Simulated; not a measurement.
# Angle-resolved view of the (100) face of ScSi2 (12-atom slab), part 2 of 3

Aim: the bands that angle-resolved photoemission would see on the (100) face of ScSi2 (12-atom slab), and the vacuum level.

DFT, PBEsol, plane-wave PAW, default files, scalar-relativistic.

So far, work function, upper face (eV): step 3 (relaxation) 4.58.

**4. Layer-resolved bands, DOS and potential**

This is the main run. States are solved along the surface zone's path and weighed by where they lie along the normal, since photoemission sees the top layers.

File input.yaml:

```yaml
crystal:
  lattice:
    - [3.66, 0.0, 0.0]
    - [0.0, 3.87, 0.0]
    - [0.0, 0.0, 25.6220609189]
  atoms:
    - { symbol: Si, position: [0.5, 0.5, 0.7515955527] }
    - { symbol: Sc, position: [0.0, 0.0, 0.698235351] }
    - { symbol: Si, position: [0.5, 0.5, 0.6631501256] }
    - { symbol: Si, position: [0.0, 0.5, 0.6098806644] }
    - { symbol: Sc, position: [0.5, 0.0, 0.561853982] }
    - { symbol: Si, position: [0.0, 0.5, 0.520617994] }
    - { symbol: Si, position: [0.5, 0.5, 0.479382006] }
    - { symbol: Sc, position: [0.0, 0.0, 0.438146018] }
    - { symbol: Si, position: [0.5, 0.5, 0.3901193356] }
    - { symbol: Si, position: [0.0, 0.5, 0.3368498744] }
    - { symbol: Sc, position: [0.5, 0.0, 0.301764649] }
    - { symbol: Si, position: [0.0, 0.5, 0.2484044473] }
kpoints:
  mp_grid: { grid: [10, 10, 1] }
scf:
  occupations: { method: fermi_dirac, width: 0.05 }
  n_extra_bands: 13
hamiltonian:
  xc: pbesol
  pseudopotentials: { kind: paw }
output:
  forces: true
  write_potential: true
  volumetric_format: []
  efg: { contact_densities: true }
  dos:
    projected: true
    de: 0.05
    e_range: [-30, 12]
    method: { smearing: { sigma: 0.15, scheme: gaussian } }
  eigenstates:
    kpoints:
      - [0.5, 0.0, 0.0]
      - [0.45, 0.0, 0.0]
      - [0.4, 0.0, 0.0]
      - [0.35, 0.0, 0.0]
      - [0.3, 0.0, 0.0]
      - [0.25, 0.0, 0.0]
      # [... 28 more points ...]
      - [0.5, 0.125, 0.0]
      - [0.5, 0.0625, 0.0]
    e_range: [-8.0, 4.0]
    unfold:
      supercell_matrix: [[1, 0, 0], [0, 1, 0], [0, 0, 1]]
      layers:
        axis: 3
        edges: [0.092289, 0.363484, 0.384919, 0.615081, 0.636514, 0.90771]
```

Launch:

```
$ dft run input.yaml --threads 4 --pin off --max-ram 8192MiB --backend cpu --events-out ev --progress --plain --runs-dir out
```

Numbers of over 12 decimals in the logs are rounded to 6 here.

The program printed:

```text
[...]
Crystal: 12 atoms, lattice volume = 362.916 Å³
Basis set: ecut = 420 eV, 7085 PW (Γ), exchange–correlation on 50×54×360 points (8 copies of the dense FFT grid, shifted against one another)
Bands: 51, of which v1, the nominal top of the filled ones, is band 38 counted from 1 (37 counted from 0)
Symmetry: 8 space group operations
[...]
k-points: 36 of 100
[...]
SCF iter   1: F=—  HF=-13420.546460 eV  |F-HF|=—  |Δ(HF+E_count)|=         —  Δρ=3.71e-3  dr2=1.78e-1  ethr=1.77e-3  ⟨swp⟩=8.8  Hψ=9880  notcnv=0  defer=5
[...]
SCF iter   7: F=-13420.527467 eV  HF=-13420.527467 eV  |F-HF|=2.18e-9  |Δ(HF+E_count)|=   2.02e-8  Δρ=1.48e-6  dr2=1.26e-8  ethr=1.32e-10  ⟨swp⟩=22.9  Hψ=16564  notcnv=0
SCF 1 converged in 7 iterations: F = -13420.527467 eV  dr2 = 1.26e-8
[...]
SCF converged after 7 iterations
Free energy (F): -13420.527467 eV
[...]
Internal energy: -13420.473678 eV  (E = F + TS)
E sigma→0 (E₀):  -13420.500572 eV
Entropy (-TS):   -0.053789 eV (-4.482 meV/atom)
Fermi energy:    4.007845 eV
[...]
--- Forces (eV/Å), atoms counted from 1 ---
  atom   1  Si     0.00000000     0.00000000    -0.02962364
  atom   2  Sc     0.00000000     0.00000000     0.00328664
  atom   3  Si     0.00000000     0.00000000     0.02839904
  atom   4  Si     0.00000000     0.00000000    -0.02161635
  atom   5  Sc     0.00000000     0.00000000     0.36447975
  atom   6  Si     0.00000000     0.00000000     2.15189823
  atom   7  Si     0.00000000     0.00000000    -2.15189823
  atom   8  Sc     0.00000000     0.00000000    -0.36447975
  atom   9  Si     0.00000000     0.00000000     0.02161635
  atom  10  Si     0.00000000     0.00000000    -0.02839904
  atom  11  Sc     0.00000000     0.00000000    -0.00328664
  atom  12  Si     0.00000000     0.00000000     0.02962364
  max |Σ_I F_I| component: 5.55e-17 eV/Å
--- PAW observables at the nuclei: V_zz in 10²¹ V/m², potentials from the cell's mean, atoms counted from 1 ---
  atom   1  Si V_zz =    -1.407662   η = 0.2976   by run symmetry: allowed
            electrostatic potential = -1355.269544 V   contact ρ = 12771.147538 e/Å³
  atom   2  Sc V_zz =    +3.377898   η = 0.0748   by run symmetry: allowed
            electrostatic potential = -2362.756508 V   contact ρ = 48424.028608 e/Å³
  atom   3  Si V_zz =    -0.219078   η = 0.7739   by run symmetry: allowed
            electrostatic potential = -1355.221141 V   contact ρ = 12761.295406 e/Å³
  atom   4  Si V_zz =    +0.527730   η = 0.2741   by run symmetry: allowed
            electrostatic potential = -1355.020562 V   contact ρ = 12760.736513 e/Å³
  atom   5  Sc V_zz =    +0.673510   η = 0.6621   by run symmetry: allowed
            electrostatic potential = -2362.695366 V   contact ρ = 48422.482362 e/Å³
  atom   6  Si V_zz =    -1.553384   η = 0.5514   by run symmetry: allowed
            electrostatic potential = -1355.236771 V   contact ρ = 12759.580704 e/Å³
  atom   7  Si V_zz =    -1.553384   η = 0.5514   by run symmetry: allowed
            electrostatic potential = -1355.236771 V   contact ρ = 12759.580704 e/Å³
  atom   8  Sc V_zz =    +0.673510   η = 0.6621   by run symmetry: allowed
            electrostatic potential = -2362.695366 V   contact ρ = 48422.482362 e/Å³
  atom   9  Si V_zz =    +0.527730   η = 0.2741   by run symmetry: allowed
            electrostatic potential = -1355.020562 V   contact ρ = 12760.736513 e/Å³
  atom  10  Si V_zz =    -0.219078   η = 0.7739   by run symmetry: allowed
            electrostatic potential = -1355.221141 V   contact ρ = 12761.295406 e/Å³
  atom  11  Sc V_zz =    +3.377898   η = 0.0748   by run symmetry: allowed
            electrostatic potential = -2362.756508 V   contact ρ = 48424.028608 e/Å³
  atom  12  Si V_zz =    -1.407662   η = 0.2976   by run symmetry: allowed
            electrostatic potential = -1355.269544 V   contact ρ = 12771.147538 e/Å³
--- Band table (eV; the first three rows and the last of 36) ---
  k-point 0: bands = [... 34 lower, 2.8548, 4.0900, 4.1054, 4.5906, 4.7857, 4.7895, 4.8904, 5.0739, ... 9 higher]
  k-point 1: bands = [... 34 lower, 3.0661, 3.7825, 3.8266, 4.4068, 4.4936, 4.5060, 4.8276, 4.9723, ... 9 higher]
  k-point 2: bands = [... 34 lower, 3.2584, 3.5462, 3.9768, 4.0042, 4.1313, 4.1778, 4.6827, 4.8420, ... 9 higher]
  k-point 35: bands = [... 34 lower, 1.7265, 1.7265, 2.1886, 2.1886, 4.2092, 4.2092, 5.4171, 5.4171, ... 9 higher]
```

Wall time 8.2 s (4 threads of AMD EPYC 9B45 (Zen 5), shared host); peak memory 1.3 GiB.

This step gave:

```yaml
free_energy: -13420.5275 eV
energy_at_zero_smearing: -13420.5006 eV
smearing_term_ts: 0.05379 eV
fermi_energy: 4.008 eV
zero_of_energy: Fermi level
share_of_occupied_states_in_no_projected_shell: 0.0116 of the occupied states in the window
dos_at_the_fermi_level: 6.466 states/eV/cell
work_function_upper_face: 4.565 eV
work_function_lower_face: 4.565 eV
```

A(k,E), total over k along the path and E. Zero: Fermi level.

Ten even steps from '0' (0.1 eV⁻¹) to '9' (10.8 eV⁻¹), each cell a mean:
```
1113454679983234534444322356665444531
6557744566887656431123344321111331256
1231255346564354544554211110000003421
2222334533324622355412333323332003232
4321112331023333111242100000001342124
0111323420002234444434410000000221210
2222122123332100111111242000002200012
2223333232221311100000024521121000322
3333321002211120133321111255310013133
3343433333411134211112112324664454433
4434311114475444455433444453115764554
2232244444324112311230112212444336432
1100000022232310011133000023321220011
0000000211113331111101100112233100000
0000011100000122000110232211110000000
0001111010000012222234232231000000000
1110000200001121211112432222333322111
2110013110000001011111024210000001122
0001330000000000100001110132221000000
0012100000000000133332100000112332100
2221001111111111000000011000000001222
0000110000000000000000000110000000000
```
Columns: k along the path (Å⁻¹) from 0 to 3.34 (not evenly spaced); rows upwards: E (eV) from -7.7 to 1.61.

A(k,E), top over k along the path and E. Zero: Fermi level.

Values in eV⁻¹, 12 rows by 16 columns, each cell a mean:
```
1.01 1.22 1.27 1.62 2.27 1.37 1.49 1.10 0.96 0.96 0.95 1.10 1.19 1.19 0.99 1.11
0.74 0.79 1.33 1.66 1.76 1.46 1.17 1.35 1.12 0.86 0.60 0.44 0.38 0.21 1.00 0.93
0.85 0.62 0.86 1.20 0.85 1.12 1.02 0.70 0.97 0.92 0.21 0.16 0.18 0.63 0.98 0.79
0.63 0.79 0.91 0.84 0.97 0.80 0.48 0.61 0.59 0.87 1.12 0.21 0.18 0.83 0.19 0.53
1.11 1.12 0.83 0.26 0.23 0.39 0.53 0.66 0.64 0.40 0.87 1.88 1.52 0.31 0.59 1.08
1.02 1.10 0.75 0.78 1.18 1.03 1.36 1.27 1.05 1.06 1.25 1.39 1.59 2.12 1.90 1.10
0.72 0.54 0.61 0.79 0.71 0.90 0.60 0.59 0.76 0.54 0.35 0.52 1.03 0.87 0.73 0.73
0.07 0.07 0.17 0.46 0.18 0.22 0.41 0.14 0.17 0.55 0.43 0.41 0.19 0.11 0.06 0.07
0.11 0.27 0.34 0.10 0.06 0.09 0.42 0.61 0.59 0.67 0.68 0.36 0.32 0.22 0.11 0.07
0.41 0.24 0.39 0.27 0.26 0.24 0.18 0.33 0.36 0.34 0.60 0.42 0.21 0.27 0.40 0.45
0.34 0.56 0.25 0.05 0.04 0.05 0.16 0.34 0.35 0.33 0.14 0.44 0.63 0.68 0.60 0.37
0.48 0.23 0.23 0.29 0.30 0.28 0.18 0.06 0.05 0.10 0.23 0.13 0.03 0.06 0.20 0.45
```
Columns: k along the path (Å⁻¹) from 0 to 3.34 (not evenly spaced); rows upwards: E (eV) from -7.7 to 1.61.

A(k,E), middle over k along the path and E. Zero: Fermi level.

Ten even steps from '0' (0.03 eV⁻¹) to '9' (5.29 eV⁻¹), each cell a mean:
```
1113244678962123422223222355554444531
4448933566999644431123345321111221144
1232365324343353345664211110000001311
1211223221002522344312333333332001121
4211012110001233111142000000001332124
0211212410001234555422200000000001210
2222121111011101111111120000000000012
1112323353221221100000011100000000321
0011111003322210122211110010000003000
3333322222311122100011112211111241123
5444211112342223233222222232014522665
2222344444312001211110112212332137322
1000000011241200011122000022111450011
0000000102336443333101100112455200000
0000001011000211101220122112210000000
0001100020000111222234111242110000000
1110000310011131211112532423333332211
2210013111100002011110145210000001222
0001230000000000200001210111110000000
0001100000000000133332100000000110000
1110001110001110000000011000000000011
0000110000000000000000000110000000000
```
Columns: k along the path (Å⁻¹) from 0 to 3.34 (not evenly spaced); rows upwards: E (eV) from -7.7 to 1.61.

Peaks of A(k,E) at the labelled points: for each region the eleven nearest the zero at most, each over 6 % of that point's highest, and the highest may be left out; weight and spread sum the levels within three half widths or 0.3 eV, so near peaks share levels. Peaks of the spectral function, the first 40 of 111 rows:

```tsv
point	weight on	E (eV)	A (1/eV)	weight near the peak	rms spread of levels (eV)
X	total	-5.66	6.406	2	0
X	total	-3.44	6.619	2	0
X	total	-2.66	12.81	4	0.014
X	total	-2.02	6.901	2	0
X	total	-1.32	6.724	2	0
X	total	-0.32	7.192	2	0
X	total	-0.02	7.18	2	0
X	total	0.9	9.108	4	0.068
X	total	0.98	9.089	4	0.068
X	top	-7	2.156	0.676	0
X	top	-5.66	1.313	0.408	0
X	top	-3.44	1.964	0.6	0
X	top	-2.64	2.584	0.776	0.006
X	top	-2.02	3.029	0.914	0
X	top	-1.32	1.693	0.498	0
X	top	-0.32	1.222	0.304	0
X	top	-0.02	2.202	0.648	0
X	top	1	2.718	1.13	0.068
X	middle	-7	1.232	0.38	0
X	middle	-5.66	3.569	1.12	0
X	middle	-3.44	2.475	0.737	0
X	middle	-2.66	7.102	2.233	0.01
X	middle	-2.02	0.539	0.084	0
X	middle	-1.32	3.063	0.925	0
X	middle	-0.32	3.994	1.168	0
X	middle	-0.02	2.369	0.601	0
X	middle	0.9	3.871	1.579	0.067
Γ	total	-3.36	4.148	2	0.141
Γ	total	-3.08	4.575	3	0.226
Γ	total	-2.76	7.285	4	0.125
Γ	total	-2.54	7.646	4	0.125
Γ	total	-2.14	4.083	1	0
Γ	total	-1.66	3.84	1	0
Γ	total	-1.18	6.087	2	0.033
Γ	total	0.1	6.872	2	0.008
Γ	total	0.8	10.22	6	0.172
Γ	total	1.08	11.94	6	0.18
Γ	total	1.62	14.54	7	0.114
Γ	top	-7.28	0.868	0.271	0
Γ	top	-5.62	0.773	0.238	0
```

The DOS has structure finer than the step of the table below, so its rows give means over 1 eV, whole bins alone (the curve runs from -30.0 to 1.32 eV). Peaks (eV: height): total -28.3: 80.1, -2.8: 10.5; Si 3p -5.6: 3.59, -4.8: 3.86, -2.8: 6.87, 0.1: 2.94; Sc 3d -2.8: 2.08, -1.5: 2.50, -0.8: 2.94, 1.1: 6.14; Si 3s -11.1: 1.98, -10.5: 1.74, -9.5: 1.50, -8.2: 1.86; Sc 4s -11.4: 0.269, -5.6: 0.237, -4.9: 0.270, -3.5: 0.215.

* holds the states left over by the projection beside any projected weight of its own. Table of DOS by E, zero at the Fermi level; means over each step; values in states/eV/cell:

```tsv
E (eV)	total	Si 3p	Sc 3d	Si 3s	Sc 4s	Sc 4p*	Sc 3p
-29	1.00	0.0119	3.8e-4	0.00198	5.4e-4	0	0.989
-28	23.0	0.238	0.00840	0.0334	0.0118	0	22.7
-27	0	0	0	0	0	0	0
-26	0	0	0	0	0	0	0
-25	0	0	0	0	0	0	0
-24	0	0	0	0	0	0	0
-23	0	0	0	0	0	0	0
-22	0	0	0	0	0	0	0
-21	0	0	0	0	0	0	0
-20	0	0	0	0	0	0	0
-19	0	0	0	0	0	0	0
-18	0	0	0	0	0	0	0
-17	0	0	0	0	0	0	0
-16	0	0	0	0	0	0	0
-15	0	0	0	0	0	0	0
-14	0	0	0	0	5.5e-7	0	0
-13	0.468	0.0416	0.00607	0.305	0.111	0.00371	0
-12	1.42	0.235	0.0414	0.945	0.178	0.0192	0
-11	2.59	0.615	0.131	1.63	0.175	0.0372	0
-10	1.66	0.479	0.127	0.992	0.0428	0.0212	0
-9	2.40	0.895	0.164	1.21	0.102	0.0265	0
-8	2.23	0.895	0.169	1.10	0.0434	0.0228	0
-7	2.23	1.12	0.183	0.854	0.0584	0.0161	0
-6	3.35	2.22	0.253	0.685	0.155	0.0353	0
-5	3.81	2.83	0.344	0.399	0.183	0.0540	0
-4	3.27	2.44	0.420	0.191	0.152	0.0694	0
-3	8.22	5.36	1.59	0.911	0.179	0.191	0
-2	5.00	2.79	1.65	0.293	0.0943	0.183	0
-1	5.05	2.21	2.28	0.249	0.0757	0.242	0
0	5.70	2.27	2.42	0.507	0.137	0.371	0
```

Simulated valence spectra by photon energy, shown to 13 eV, since a deeper line would dwarf them at some energies; the 100 % can be that line's tail at the edge; this run's widths, added to any smearing of the DOS itself: Gaussian 0.1 eV, Lorentzian 0.05 eV plus 0.03 an eV of depth. Intensity against binding energy, zero at the Fermi level; values in % of the maximum within 13 eV:

```tsv
binding energy (eV)	21.2 eV	100 eV	1486.7 eV	5414.7 eV	5950 eV
-1.0	0.755	0.824	1.09	1.02	0.988
-0.5	1.53	1.55	1.57	1.45	1.41
0.0	40.5	36.1	24.2	24.2	23.8
0.5	64.1	57.9	32.5	25.0	24.2
1.0	91.2	83.7	39.1	28.1	27.2
1.5	77.8	75.3	42.1	32.6	31.7
2.0	55.9	59.6	37.4	29.2	28.2
2.5	65.9	82.8	71.3	63.9	62.2
3.0	62.6	83.8	91.4	88.4	86.4
3.5	34.2	39.2	49.7	49.4	48.4
4.0	14.2	14.9	24.1	23.3	22.7
4.5	13.4	14.2	27.2	26.8	26.2
5.0	14.7	16.7	36.5	39.7	39.0
5.5	14.7	20.2	51.0	60.0	59.1
6.0	10.9	16.4	42.6	51.6	50.9
6.5	10.1	18.9	44.9	55.7	55.1
7.0	11.8	22.9	54.6	69.9	69.2
7.5	5.35	10.1	28.4	38.0	37.7
8.0	10.4	20.2	55.4	76.2	75.6
8.5	10.4	21.6	66.9	94.1	93.5
9.0	7.93	15.1	51.0	73.4	73.1
9.5	8.59	14.9	51.8	75.8	75.5
10.0	5.05	8.02	36.0	54.8	54.7
10.5	6.17	9.03	53.7	85.7	85.6
11.0	5.10	9.51	60.8	98.0	98.0
11.5	-	6.73	50.1	82.8	82.9
12.0	-	3.56	35.3	60.5	60.7
12.5	-	1.90	24.7	43.6	43.8
```

Maxima picked by a test of local sharpness, so broad peaks and shoulders can be missing; peaks within 0.45 eV of a curve's cut are left out. Valence peaks, by row, the first 40 of 51 rows:

```tsv
photon energy (eV)	binding energy (eV)	height (% of the maximum within 13 eV)	main shell	its share (%)
21.2	10.45	6.23	Sc 3d	61.75
21.2	9.4	9.013	Sc 3d	65.29
21.2	8.2	12.17	Sc 3d	61.38
21.2	6.85	12.8	Sc 3d	65.07
21.2	5.6	15.1	Sc 3d	65.7
21.2	4.8	15.92	Sc 3d	71.46
21.2	2.7	75.7	Sc 3d	79.55
21.2	2.15	59.47	Sc 3d	86.77
21.2	1.55	79.33	Sc 3d	89.96
21.2	0.85	100	Sc 3d	92.07
21.2	0.1	67.3	Sc 3d	91.67
100	28.25	199.8	Sc 3p	99.51
100	11	9.549	Si 3s	56.64
100	9.35	15.64	Si 3s	57.47
100	8.2	24.36	Si 3s	63.13
100	6.9	24.48	Si 3s	62.55
100	5.6	20.89	Si 3s	43.34
100	2.75	100	Si 3p	48.49
100	1.55	77.6	Sc 3d	53.9
100	0.85	91.65	Sc 3d	61.11
100	0.1	60.34	Sc 3d	61.97
1487	28.25	1592	Sc 3p	99.87
1487	11.1	61.72	Si 3s	87.65
1487	9.4	53.25	Si 3s	86.47
1487	8.3	70.95	Si 3s	86.26
1487	6.9	56.74	Si 3s	81.59
1487	5.6	53.67	Si 3s	61.39
1487	2.85	100	Si 3s	49.59
1487	1.5	42.83	Si 3p	44.2
1487	0.8	45.08	Si 3p	42.67
1487	0.1	39.98	Si 3s	39.5
5415	28.25	1237	Sc 3p	99.82
5415	11.1	100	Si 3s	91.56
5415	9.4	77.61	Si 3s	92.38
5415	8.3	99.03	Si 3s	93.17
5415	6.9	72.09	Si 3s	90.3
5415	5.6	63.51	Si 3s	75.66
5415	2.85	94.61	Si 3s	72.21
5415	1.5	33.25	Si 3s	56.28
5415	0.8	32.55	Si 3s	56.91
```

From the Fermi level. The planar mean, electrostatic potential by z:

z (Å), planar mean, electrostatic potential (eV) and a bar from the least value:
```
      0.0        4.6 ##############################
      0.5        4.6 ##############################
      1.0        4.6 ##############################
      1.5        4.6 ##############################
      2.0        4.6 ##############################
      2.5        4.6 ##############################
      3.0        4.6 ##############################
      3.5        4.6 ##############################
      4.0        4.5 ##############################
      4.5        4.4 ##############################
      5.0        3.8 #############################
      5.5        1.8 #########################
      6.0       -3.9 ##############
      6.5       -6.7 ########
      7.0       -5.3 ###########
      7.5       -8.1 #####
      8.0      -10.6 
      8.5      -10.2 #
      9.0       -6.6 ########
      9.5       -5.2 ###########
     10.0       -7.9 ######
     10.5       -7.4 #######
     11.0       -8.7 ####
     11.5       -9.5 ###
     12.0       -9.5 ###
     12.5       -8.7 ####
     13.0       -8.5 #####
     13.5       -9.5 ###
     14.0       -9.4 ###
     14.5       -9.3 ###
     15.0       -7.3 #######
     15.5       -8.1 #####
     16.0       -5.9 ##########
     16.5       -5.6 ##########
     17.0       -9.6 ##
     17.5      -10.8 
     18.0       -9.0 ####
     18.5       -5.3 ###########
     19.0       -6.5 ########
     19.5       -5.1 ###########
     20.0        0.7 ######################
     20.5        3.5 ############################
     21.0        4.3 ##############################
     21.5        4.5 ##############################
     22.0        4.5 ##############################
     22.5        4.6 ##############################
     23.0        4.6 ##############################
     23.5        4.6 ##############################
     24.0        4.6 ##############################
     24.5        4.6 ##############################
     25.0        4.6 ##############################
```

The intensity has structure finer than the step of the table below, so its rows give means over 2 eV, whole bins alone (the curve runs from -30.0 to 1.43 eV). Peaks (eV: height): Si K-beta -2.9: 99.9; Si K-beta, E along x -2.8: 81.4; Si K-beta, E along y -2.9: 139; Si K-beta, E along z -5.5: 65.9, -2.9: 79.6; Si L2,3 -11.1: 100.0, -8.4: 94.3, -6.9: 62.1, -2.9: 64.4.

Shapes are the site's partial DOS without matrix elements, which overweights lines from ligand s bands. Table of intensity by emission energy less the core level's binding energy, zero at the Fermi level; means over each step; values in % of the unpolarised maximum:

```tsv
emission energy less the core level's binding energy (eV)	Si K-beta	Si K-beta, E along x	Si K-beta, E along y	Si K-beta, E along z	Si L2,3	Sc L-alpha
-28	1.77	1.72	2.21	1.38	0.923	0.160
-26	0.377	0.375	0.432	0.325	0.180	0.0495
-24	0.214	0.218	0.210	0.212	0.155	0.0458
-22	0.217	0.227	0.192	0.232	0.196	0.0547
-20	0.265	0.282	0.216	0.296	0.282	0.0703
-18	0.361	0.394	0.268	0.420	0.460	0.0969
-16	0.561	0.635	0.359	0.687	0.939	0.149
-14	1.29	1.56	0.559	1.74	5.75	0.344
-12	6.83	9.35	1.25	9.90	63.4	2.59
-10	13.9	19.1	1.98	20.6	77.3	6.21
-8	21.7	22.7	4.68	37.6	69.6	7.57
-6	44.4	46.2	32.9	54.1	46.8	12.0
-4	67.5	59.4	99.2	44.0	26.9	29.5
-2	70.0	59.3	106	44.8	30.7	78.0
0	25.3	23.4	33.3	18.2	11.0	47.6
```

Window up to 1.3 eV. Shell moments, by row:

```tsv
element	shell	occupied states an atom	centre of occupied part (eV)	rms width of occupied part (eV)	centre up to the window's top (eV)	rms width up to the window's top (eV)
Si	3s	1.249	-8.051	3.527	-7.41	4.088
Si	3p	2.921	-4.53	3.678	-3.926	3.838
Sc	4s	0.4046	-6.921	4.335	-5.477	4.949
Sc	3p	5.923	-28.27	0.1166	-28.27	0.1166
Sc	4p*	0.2647	-3.187	3.069	-1.469	3.043
Sc	3d	2.076	-2.751	2.675	-1.273	2.704
```

The spectra weight each projected shell by its atomic cross section (Dirac–Hartree–Slater) and angular factor, for linear light with the analyser at 54.7° from the polarisation. Broadening, on top of any smearing of the DOS itself: a Gaussian of 0.1 eV and a Lorentzian of 0.05 eV plus 0.03 times the binding energy (full widths), Fermi edge at 77 K. Each atom is damped by exp[−depth/(λ cos θ)], θ = 75° from the normal, λ from the universal curve. Curves are cut 10 eV under the photon energy, above any shell that the free atom's threshold puts out of reach, or at the lower edge of the window: 11.2 eV at 21.2 eV, 30 eV at 100 eV, 30 eV at 1486.7 eV, 30 eV at 5414.7 eV and 30 eV at 5950 eV. A star in tables and legends marks shells that hold the states left over by the projection (1.2 % of the filled ones), a stand-in for orbitals that the files don't project on. Dipole terms alone, which is rough above 3 keV; no background, satellites or final-state effects.

How the area divides among the shells (%):

```tsv
shell	21.2 eV	100 eV	1486.7 eV	5414.7 eV	5950 eV
Si 3s	5.0	12.8	14.1	25.1	26.2
Si 3p	12.6	21.4	5.2	2.9	2.8
Sc 4s	0.4	0.3	0.8	2.0	2.2
Sc 3p	0.0	41.8	78.6	69.6	68.6
Sc 3d	81.9	23.7	1.1	0.3	0.2
```

(Part 2 of 3 ends here.)

[Logs are printed without paths, hosts, clocks, repeated set-up lines and the standing remarks that a program may print on its own settings, such as how far it seeks lower states.]

[Hosts, paths, dates, database ids (printed as entryN), source tags and the programs' standing remarks are cut or masked in the printed files.]

[Maps of the electrostatic potential energy from the program leave out the sawtooth potential of an applied field or a dipole correction, so their vacuum need not be flat; work functions include it.]
